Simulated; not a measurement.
# GdSi2Au2: which magnetic order is lowest

A self-consistent run ends on one state, which hangs on the start. Several orders of GdSi2Au2 are therefore started and their energies compared.

Program: an electronic-structure code. Level of theory: PBEsol with U = 6 eV on Gd f; plane-wave spin-polarised DFT, collinear, default PAW files, self-consistent single point. Results are calculated unless marked as measured.

## 1. The structure

It takes space group I4/mmm (No. 139, tetragonal). Conventional cell: a = 4.243 Å, b = 4.243 Å, c = 10.165 Å, α = 90.00°, β = 90.00°, γ = 90.00°. Nearest to Gd lie 8 Si at 3.20 Å and 8 Au at 3.31 Å. Nearest to Si lie 1 Si at 2.24 Å and 4 Au at 2.55 Å and 4 Gd at 3.20 Å. Au has 4 Si at 2.55 Å and 4 Au at 3.00 Å and 4 Gd at 3.31 Å nearest. Farther neighbours are not listed.

## 2. Order 1, typed as ferro +

The first start has every moment pointing the same way.

File input.yaml:

```yaml
crystal:
  lattice:
    - [-2.1215, 2.1215, 5.08235]
    - [2.1215, -2.1215, 5.08235]
    - [2.1215, 2.1215, -5.08235]
  atoms:
    - { symbol: Gd, position: [0.0, 0.0, 0.0], spin: 7.0 }
    - { symbol: Si, position: [0.39, 0.39, 0.0] }
    - { symbol: Si, position: [0.61, 0.61, 0.0] }
    - { symbol: Au, position: [0.75, 0.25, 0.5] }
    - { symbol: Au, position: [0.25, 0.75, 0.5] }
magnetization:
  spin_polarized: true
kpoints:
  mp_grid: { grid: [14, 14, 14] }
hamiltonian:
  xc: pbesol
  hubbard:
    sites: [{ species: Gd, l: f, u_eff: 6.0 }]
    projectors: ortho-atomic
scf:
  occupations: { method: fermi_dirac, width: 0.1 }
  lower_state_search: "off"
checkpoint:
  write: ground.run
  compress: false
  write_wavefunctions: false
  write_every: 100000
```

Started as:

```
> dft run input.yaml --threads 4 --pin off --max-ram 8192MiB --backend cpu --events-out ev --progress --plain --runs-dir out
```

Numbers of over 12 decimals in the logs are rounded to 6 here.

Output:

```text
Engine: dft, aarch64-unknown-linux-gnu
Pseudopotentials: kind: paw
Pseudopotential: Gd, paw, valence charge 18, recommended cutoff 420 eV (normal), Gd.paw
Pseudopotential: Si, paw, valence charge 4, recommended cutoff 420 eV (normal), Si.paw
Pseudopotential: Au, paw, valence charge 19, recommended cutoff 420 eV (normal), Au.paw
Functional definition: PBEsol
  exchange = pbesol_x
  correlation = pbesol_c
Crystal: 5 atoms, lattice volume = 91.498 Å³
Basis set: ecut = 420 eV, 1761 PW (Γ)
Bands: 43, of which v1, the nominal top of the filled ones, is band 32 counted from 1 (31 counted from 0)
Symmetry: 16 space group operations
Space group: I4/mmm (ITA 139), of the structure as read, at distance tolerance 4.5e-5 Å
Magnetic group: BNS 139.531 (UNI 1191), of the structure as read, at distance tolerance 4.5e-5 Å
k-points: 244 of 2744
Non-local potential: Gd, projectors of the file, l = 0: 3, l = 1: 2, l = 2: 2, l = 3: 3
Non-local potential: Si, projectors of the file, l = 0: 2, l = 1: 2, l = 2: 2
Non-local potential: Au, projectors of the file, l = 0: 3, l = 1: 2, l = 2: 2, l = 3: 1
PAW form: soft (Blöchl's): semilocal exchange-correlation on the pseudo side does not see the compensation charge
PAW frozen core: Gd, regenerated for the run's functional, and the local potential with it (the file was generated under x = pbe(κ = 0.804, μ = 0.219515), c = pbe(β = 0.066725))
PAW frozen core: Si, regenerated for the run's functional, and the local potential with it (the file was generated under x = pbe(κ = 0.804, μ = 0.219515), c = pbe(β = 0.066725))
PAW frozen core: Au, regenerated for the run's functional, and the local potential with it (the file was generated under x = pbe(κ = 0.804, μ = 0.219515), c = pbe(β = 0.066725))
PAW one-centre angular grid: Gd, 590 points (default); XC on 64 Gauss nodes
PAW one-centre angular grid: Si, 110 points (default); XC on 64 Gauss nodes
PAW one-centre angular grid: Au, 590 points (default); XC on 64 Gauss nodes
Initial density: superposition of atomic densities (chi_scale 0.1, normalization cell, long waves kept (reshape's long-wave potential 0.00 eV rms))
Starting moments: Σ|m| = 7 μB on 1 of 5 sites
Initial wavefunctions: pseudopotential atomic-orbital guess
Functional: x = pbesol(κ = 0.804, μ = 0.123457), c = pbesol(β = 0.046)
SCF iter   1: F=—  HF=-36532.613582 eV  |F-HF|=—  |Δ(HF+E_count)|=         —  Δρ=5.45e-1 (↑2.62e-1 ↓5.45e-1)  dr2=1.02e3  dr2_m=2.50e1  M=1.659 μB ∫|m|=1.811 μB  β_m=0.30  ethr=3.10e-3  ⟨swp⟩=6.1  Hψ=81526  notcnv=0
preconditioner: auto → Kerker (q_TF=auto, 2.571 Å⁻¹)  [metal: Δε(μ)=0.003 eV  Ē_g=8.759 eV  σ=0.100 eV  W_gap=0.01  n_scr=32 (ndim 8)  ℏωp=25.5 eV  f_vac=0.000  D(μ)=6.84/eV (n_scr^D=76)]
spin=Collinear: Kerker preconditioning applied to the charge; magnetization (m = ρ↑ − ρ↓) channel mixes plain (no charge-response kernel on spin).
SCF iter   2: F=—  HF=-36577.753635 eV  |F-HF|=—  |Δ(HF+E_count)|=    4.51e1  Δρ=5.19e-1 (↑5.19e-1 ↓3.05e-1)  dr2=6.41e2  dr2_m=1.12e1  M=0.930 μB ∫|m|=0.968 μB  β_m=0.30  ethr=3.10e-3  ⟨swp⟩=11.5  Hψ=98120  notcnv=0  defer=926
SCF iter   3: F=—  HF=-36484.530620 eV  |F-HF|=—  |Δ(HF+E_count)|=    9.32e1  Δρ=2.71e-1 (↑1.85e-1 ↓2.71e-1)  dr2=7.33e0  dr2_m=4.31e1  M=7.087 μB ∫|m|=7.236 μB  β_m=1.00  ethr=3.10e-3  ⟨swp⟩=6.1  Hψ=68908  notcnv=1  defer=632
SCF iter   4: F=—  HF=-36475.414555 eV  |F-HF|=—  |Δ(HF+E_count)|=    9.12e0  Δρ=2.70e-2 (↑1.95e-2 ↓2.70e-2)  dr2=2.45e0  dr2_m=2.53e-1  M=6.886 μB ∫|m|=7.140 μB  β_m=1.00  ethr=3.10e-3  ⟨swp⟩=5.3  Hψ=59972  notcnv=0  defer=920
SCF iter   5: F=—  HF=-36482.238487 eV  |F-HF|=—  |Δ(HF+E_count)|=    6.82e0  Δρ=4.20e-2 (↑1.84e-2 ↓4.20e-2)  dr2=3.74e0  dr2_m=1.30e-1  M=6.437 μB ∫|m|=6.619 μB  β_m=0.30  ethr=3.10e-3  ⟨swp⟩=3.9  Hψ=43256  notcnv=0  defer=697
Mixer restart at iter 5: flushing history
spin-set hold released at iteration 5 (site moments contracting): the magnetisation degrees of freedom join the quasi-Newton model from the next iteration; the mixer history was flushed
SCF iter   6: F=—  HF=-36485.151911 eV  |F-HF|=—  |Δ(HF+E_count)|=    2.91e0  Δρ=2.85e-2 (↑5.28e-3 ↓2.85e-2)  dr2=8.02e-1  dr2_m=1.83e-1  M=7.062 μB ∫|m|=7.247 μB  β_m=0.53  ethr=3.10e-3  ⟨swp⟩=4.5  Hψ=47155  notcnv=0  defer=470
SCF iter   7: F=—  HF=-36487.515059 eV  |F-HF|=—  |Δ(HF+E_count)|=    2.36e0  Δρ=1.21e-2 (↑6.80e-3 ↓1.21e-2)  dr2=8.91e-2  dr2_m=6.87e-2  M=7.079 μB ∫|m|=7.261 μB  β_m=0.76  ethr=1.25e-3  ⟨swp⟩=4.0  Hψ=45542  notcnv=0  defer=411
SCF iter   8: F=—  HF=-36488.190080 eV  |F-HF|=—  |Δ(HF+E_count)|=   6.75e-1  Δρ=1.04e-2 (↑4.04e-3 ↓1.04e-2)  dr2=4.81e-2  dr2_m=4.25e-2  M=7.102 μB ∫|m|=7.275 μB  β_m=0.71  ethr=1.39e-4  ⟨swp⟩=4.1  Hψ=45893  notcnv=0  defer=370
SCF iter   9: F=—  HF=-36488.221236 eV  |F-HF|=—  |Δ(HF+E_count)|=   3.12e-2  Δρ=4.91e-3 (↑1.26e-3 ↓4.91e-3)  dr2=1.77e-2  dr2_m=7.32e-3  M=7.098 μB ∫|m|=7.271 μB  β_m=0.85  ethr=7.52e-5  ⟨swp⟩=2.3  Hψ=37767  notcnv=0  defer=323
SCF iter  10: F=—  HF=-36488.223637 eV  |F-HF|=—  |Δ(HF+E_count)|=   2.40e-3  Δρ=1.88e-3 (↑3.20e-4 ↓1.88e-3)  dr2=4.94e-3  dr2_m=6.31e-4  M=7.098 μB ∫|m|=7.270 μB  β_m=0.92  ethr=2.77e-5  ⟨swp⟩=2.0  Hψ=32075  notcnv=0  defer=318
SCF iter  11: F=—  HF=-36488.222538 eV  |F-HF|=—  |Δ(HF+E_count)|=   1.10e-3  Δρ=7.16e-4 (↑9.20e-5 ↓7.16e-4)  dr2=7.16e-4  dr2_m=9.84e-5  M=7.097 μB ∫|m|=7.268 μB  β_m=0.89  ethr=7.72e-6  ⟨swp⟩=2.1  Hψ=32886  notcnv=0  defer=314
SCF iter  12: F=—  HF=-36488.222279 eV  |F-HF|=—  |Δ(HF+E_count)|=   2.60e-4  Δρ=2.28e-4 (↑3.76e-5 ↓2.28e-4)  dr2=6.61e-5  dr2_m=1.17e-5  M=7.096 μB ∫|m|=7.267 μB  β_m=0.94  ethr=1.12e-6  ⟨swp⟩=2.0  Hψ=31709  notcnv=0  defer=312
SCF iter  13: F=—  HF=-36488.222263 eV  |F-HF|=—  |Δ(HF+E_count)|=   1.53e-5  Δρ=8.11e-5 (↑1.29e-5 ↓8.11e-5)  dr2=7.76e-6  dr2_m=1.26e-6  M=7.096 μB ∫|m|=7.267 μB  β_m=0.86  ethr=1.03e-7  ⟨swp⟩=2.0  Hψ=32521  notcnv=0  defer=314
SCF iter  14: F=—  HF=-36488.222261 eV  |F-HF|=—  |Δ(HF+E_count)|=   2.53e-6  Δρ=6.19e-6 (↑6.01e-6 ↓6.19e-6)  dr2=2.09e-7  dr2_m=2.01e-9  M=7.096 μB ∫|m|=7.267 μB  β_m=0.93  ethr=1.21e-8  ⟨swp⟩=2.1  Hψ=32587  notcnv=0  defer=313
SCF iter  15: F=-36488.222261 eV  HF=-36488.222261 eV  |F-HF|=2.81e-9  |Δ(HF+E_count)|=   7.43e-8  Δρ=1.15e-6 (↑1.15e-6 ↓1.01e-6)  dr2=6.57e-9  dr2_m=1.46e-10  M=7.096 μB ∫|m|=7.266 μB  ethr=1.56e-10  ⟨swp⟩=9.6  Hψ=89818  notcnv=0
SCF 1 converged in 15 iterations: F = -36488.222261 eV  dr2 = 6.57e-9
  greatest PAW one-centre occupation: 1.001 electrons in one spin orbital (limit 2), on the Au atom at site 4 (counted from 0), in its partial waves of l = 0
SCF converged after 15 iterations
Magnetization: 7.0960 μB (35.5480 up, 28.4520 down)
Absolute magnetization: 7.2669 μB (∫|ρ↑−ρ↓|, with the PAW one-centre terms)
Spin contamination: 0.0458 ħ² per cell (⟨S²⟩ above its minimum at these occupations)
Per-site moments (μB) at R_I (Å): [(7.088846, 1.320755), (-0.015827, 0.922447), (-0.015827, 0.922447), (-0.011324, 1.053762), (-0.011324, 1.053762)]
Free energy (F): -36488.222261 eV
Harris-Foulkes:  -36488.222261 eV  (|F-HF|=2.81e-9)
Internal energy: -36488.181575 eV  (E = F + TS)
E sigma→0 (E₀):  -36488.201918 eV
Entropy (-TS):   -0.040686 eV (-8.137 meV/atom)
Fermi energy:    15.930625 eV
--- Per-component energies (eV) ---
  E_band       = -563.858648
  E_kinetic    = 1697.918668
  E_local      = -6876.629831  (includes V_loc(G=0)·N_el)
  E_nonlocal   = 488.087807
  E_hartree    = 2940.722930
  E_xc         = -799.504639
  E_vxc        = -902.396193  (∫ρ·V_xc dr)
  E_hubbard    = 0.102942  (on-site DFT+U / exact-exchange correction)
  E_vhub       = -20.856318  (the Hubbard potential's part of the band-sum identity)
  E_paw        = -26471.392679  (= ΣΔE_a)
  E_vpaw       = -831.428663  (= ΣTr[D̂ρ^β])
  E_aug_tail   = 0.002678  (compensation charges beyond the density's cutoff)
  E_ewald      = -7468.832703
  E_core_change = 1.343250  (= ΣΔE_core)
  E_smearing   = -0.040686  (= −TS)
  E_closure    = 0.000000  (closes the sum)
  Σ components = -36488.222261   (vs F -36488.222261, Δ=0.00e0)
Occupation matrices written to <dir>
```

The job ended after 55 s (4 threads of Arm Neoverse V2, shared host; peak memory 1.7 GiB; 3.2 min of CPU time).

Site moment by atom:

```tsv
atom	site moment (μB)
Gd1	7.09
Si2	-0.02
Si3	-0.02
Au4	-0.01
Au5	-0.01
```

The run ends ferromagnetic, with moments up to 7.09 μB.

## 3. Order 2, typed as antiferro q=(0,0,1/2) +−

Wavevectors q are in fractions of the reciprocal vectors of the first cell as typed.

Opposed moments come next; the k mesh has the same density, so that energies compare.

This order needs a doubled cell of 10 atoms.

input.yaml, the sections that differ from step 2:

```yaml
crystal:
  lattice:
    - [-2.1215, 2.1215, 5.08235]
    - [2.1215, -2.1215, 5.08235]
    - [4.243, 4.243, -10.1647]
  atoms:
    - { symbol: Gd, position: [0.0, 0.0, 0.0], spin: 7.0 }
    - { symbol: Gd, position: [0.0, 0.0, 0.5], spin: -7.0 }
    - { symbol: Si, position: [0.39, 0.39, 0.0] }
    - { symbol: Si, position: [0.39, 0.39, 0.5] }
    - { symbol: Si, position: [0.61, 0.61, 0.0] }
    - { symbol: Si, position: [0.61, 0.61, 0.5] }
    - { symbol: Au, position: [0.75, 0.25, 0.25] }
    - { symbol: Au, position: [0.75, 0.25, 0.75] }
    - { symbol: Au, position: [0.25, 0.75, 0.25] }
    - { symbol: Au, position: [0.25, 0.75, 0.75] }
kpoints:
  mp_grid: { grid: [14, 14, 7] }
# magnetization, hamiltonian, scf, checkpoint: as in step 2
```

Output:

```text
[...]
Crystal: 10 atoms, lattice volume = 182.996 Å³
Basis set: ecut = 420 eV, 3547 PW (Γ)
Bands: 86, of which v1, the nominal top of the filled ones, is band 64 counted from 1 (63 counted from 0)
Symmetry: 8 space group operations
[...]
k-points: 228 of 1372
[...]
Starting moments: Σ|m| = 14 μB on 2 of 10 sites
Starting magnetic order: antiferromagnet; a translation exchanges its spin sublattices: spin-degenerate at every k-point
[...]
SCF iter   1: F=—  HF=-73065.380811 eV  |F-HF|=—  |Δ(HF+E_count)|=         —  Δρ=4.27e-1 (↑4.27e-1 ↓4.27e-1)  dr2=2.04e3  dr2_m=4.98e1  M=0.000 μB ∫|m|=3.637 μB  β_m=0.30  ethr=3.10e-3  ⟨swp⟩=5.7  Hψ=75668  notcnv=0  defer=213
[...]
SCF iter  15: F=-72976.450859 eV  HF=-72976.450859 eV  |F-HF|=3.84e-9  |Δ(HF+E_count)|=   1.68e-7  Δρ=1.11e-6 (↑1.11e-6 ↓1.11e-6)  dr2=1.25e-8  dr2_m=3.66e-10  M=0.000 μB ∫|m|=14.520 μB  ethr=7.81e-11  ⟨swp⟩=13.9  Hψ=97167  notcnv=0
SCF 1 converged in 15 iterations: F = -72976.450859 eV  dr2 = 1.25e-8
[...]
SCF converged after 15 iterations
Magnetization: 0.0000 μB (64.0000 up, 64.0000 down)
Absolute magnetization: 14.5233 μB (∫|ρ↑−ρ↓|, with the PAW one-centre terms)
[...]
Per-site moments (μB) at R_I (Å): [(7.102500, 1.320755), (-7.102500, 1.320755), (0.000769409, 0.922447), (-0.000769409, 0.922447), (0.000769409, 0.922447), (-0.000769409, 0.922447), (-2.93580277870161e-17, 1.053762), (-2.826203872894895e-16, 1.053762), (6.279915734600322e-17, 1.053762), (-3.8565488747548435e-16, 1.053762)]
Free energy (F): -72976.450859 eV
[...]
Internal energy: -72976.368561 eV  (E = F + TS)
E sigma→0 (E₀):  -72976.409710 eV
Entropy (-TS):   -0.082297 eV (-8.230 meV/atom)
Fermi energy:    15.931435 eV
[...]
Occupation matrices written to <dir>
```

The job ended after 2.1 min (4 threads; peak memory 4.8 GiB).

Site moment by atom:

```tsv
atom	site moment (μB)
Gd1	7.10
Gd2	-7.10
Si3	0.00
Si4	0.00
Si5	0.00
Si6	0.00
Au7	0.00
Au8	0.00
Au9	0.00
Au10	0.00
```

The run ends antiferromagnetic, with moments up to 7.10 μB, 0.634 meV an atom below the first run in free energy.

## 4. Start 3: antiferro q=(0,1/2,0) +−

A self-consistent run from these starting moments shows which magnetic state they lead to.

This order needs a doubled cell of 10 atoms.

This run holds the same structure in another cell (b 5.902 → 11.804 Å, c 11.804 → 5.902 Å).

input.yaml, the sections that differ from step 3:

```yaml
crystal:
  lattice:
    - [-2.1215, 2.1215, 5.08235]
    - [4.243, -4.243, 10.1647]
    - [2.1215, 2.1215, -5.08235]
  atoms:
    - { symbol: Gd, position: [0.0, 0.0, 0.0], spin: 7.0 }
    - { symbol: Gd, position: [0.0, 0.5, 0.0], spin: -7.0 }
    - { symbol: Si, position: [0.39, 0.195, 0.0] }
    - { symbol: Si, position: [0.39, 0.695, 0.0] }
    - { symbol: Si, position: [0.61, 0.305, 0.0] }
    - { symbol: Si, position: [0.61, 0.805, 0.0] }
    - { symbol: Au, position: [0.75, 0.125, 0.5] }
    - { symbol: Au, position: [0.75, 0.625, 0.5] }
    - { symbol: Au, position: [0.25, 0.375, 0.5] }
    - { symbol: Au, position: [0.25, 0.875, 0.5] }
kpoints:
  mp_grid: { grid: [14, 7, 14] }
# magnetization, hamiltonian, scf, checkpoint: as in step 3
```

Output:

```text
[...]
Crystal: 10 atoms, lattice volume = 182.996 Å³
Basis set: ecut = 420 eV, 3549 PW (Γ)
Bands: 86, of which v1, the nominal top of the filled ones, is band 64 counted from 1 (63 counted from 0)
Symmetry: 4 space group operations
[...]
k-points: 372 of 1372
[...]
Starting moments: Σ|m| = 14 μB on 2 of 10 sites
[...]
Free energy (F): -72976.457131 eV
[...]
Internal energy: -72976.375301 eV  (E = F + TS)
E sigma→0 (E₀):  -72976.416216 eV
Entropy (-TS):   -0.081830 eV (-8.183 meV/atom)
Fermi energy:    15.930755 eV
[...]
Occupation matrices written to <dir>
[key lines of the parts left out:]
SCF converged after 17 iterations
Magnetization: 0.0000 μB (64.0000 up, 64.0000 down)
```

Elapsed: 3.9 min, on 4 threads; peak memory 6.6 GiB; 16 min of CPU time.

Site moment by atom:

```tsv
atom	site moment (μB)
Gd1	7.11
Gd2	-7.11
Si3	0.00
Si4	0.00
Si5	0.00
Si6	0.00
Au7	0.00
Au8	0.00
Au9	0.00
Au10	0.00
```

The run ends antiferromagnetic, with moments up to 7.11 μB, 1.26 meV an atom below the first run in free energy.

## 5. Start 4: antiferro q=(1/2,1/2,1/2) +−

The density is converged from the given moments; the state reached depends on that start.

The cell is doubled to 10 atoms to hold this order.

This run holds the same structure in another cell (a 5.902 → 11.804 Å, b 11.804 → 10.165 Å, c 5.902 → 4.243 Å, α 137.9 → 90.0°, β 137.9 → 68.9°, γ 61.1 → 30.6°).

input.yaml, the sections that differ from step 4:

```yaml
crystal:
  lattice:
    - [-4.243, 4.243, 10.1647]
    - [0.0, 0.0, 10.1647]
    - [0.0, 4.243, 0.0]
  atoms:
    - { symbol: Gd, position: [0.0, 0.0, 0.0], spin: 7.0 }
    - { symbol: Gd, position: [0.5, 0.0, 0.0], spin: -7.0 }
    - { symbol: Si, position: [0.0, 0.39, 0.0] }
    - { symbol: Si, position: [0.5, 0.39, 0.0] }
    - { symbol: Si, position: [0.0, 0.61, 0.0] }
    - { symbol: Si, position: [0.5, 0.61, 0.0] }
    - { symbol: Au, position: [0.0, 0.25, 0.5] }
    - { symbol: Au, position: [0.5, 0.25, 0.5] }
    - { symbol: Au, position: [0.5, 0.75, 0.5] }
    - { symbol: Au, position: [0.0, 0.75, 0.5] }
kpoints:
  mp_grid: { grid: [7, 14, 14] }
# magnetization, hamiltonian, scf, checkpoint: as in step 4
```

Output:

```text
[...]
Free energy (F): -72976.448115 eV
[...]
Internal energy: -72976.366572 eV  (E = F + TS)
E sigma→0 (E₀):  -72976.407343 eV
Entropy (-TS):   -0.081544 eV (-8.154 meV/atom)
Fermi energy:    15.933210 eV
[...]
Occupation matrices written to <dir>
[key lines of the parts left out:]
SCF converged after 15 iterations
Magnetization: 0.0000 μB (64.0000 up, 64.0000 down)
```

Run time: 98 s. Hardware: 4 threads; peak memory 3.2 GiB; 6.4 min of CPU time.

The run ends antiferromagnetic, with moments up to 7.10 μB, 0.359 meV an atom below the first run in free energy.

## 6. The states side by side

Lowest of the starts tried; no proof of the ground state. Ranking, by row:

```tsv
typed order	final state	order kept	energy over the lowest (meV an atom)	energy (meV a magnetic atom)	largest moment (μB)	net moment (μB a cell)	atoms
antiferro q=(0,1/2,0) +-	antiferromagnetic	yes	0	0	7.111	0	10
antiferro q=(0,0,1/2) +-	antiferromagnetic	yes	0.627	3.136	7.103	0	10
antiferro q=(1/2,1/2,1/2) +-	antiferromagnetic	yes	0.902	4.508	7.097	0	10
ferro +	ferromagnetic	yes	1.261	6.305	7.089	7.096	5
```

## 7. Outcome

```yaml
lowest_state_found: antiferromagnetic (typed antiferro q=(0,1/2,0) +−)
largest_site_moment_in_that_state: 7.11 μB
net_moment_a_cell_in_that_state: 0 μB
next_state: antiferromagnetic, 3.14 meV a magnetic atom higher
```

Of the runs that finished, the antiferromagnetic state from the start «antiferro q=(0,1/2,0) +−» lies lowest, with moments up to 7.11 μB, 3.1 meV a magnetic atom below the next, another antiferromagnetic state. The moments on Gd change by no more than 1 % between the orders, so they keep their size.

To bear in mind: Only free energies at a smearing of 0.1 eV are compared; with states at the Fermi level the differences shift at zero width. Only 4 distinct collinear end states were compared; further patterns, canted and longer-period orders are not in the ranking. The cell is a database entry; whether it is the phase that this substance takes at low temperature was not checked, so the results belong to this structure alone. The program's own search for lower states was off in the run that this rests on. The 4f shell is half filled, so it carries no orbital moment to first order.

[Logs and program files are shortened in this print: banners, set-up blocks, solver, clock and traceback lines can be left out without a mark of their own.]

[Logs are printed without paths, hosts, clocks, repeated set-up lines and the standing remarks that a program may print on its own settings, such as how far it seeks lower states.]

[Hosts, paths, dates, database ids (printed as entryN), source tags and the programs' standing remarks are cut or masked in the printed files.]

[Where a cell is said to come from a database of computed structures, the database is the Materials Project.]
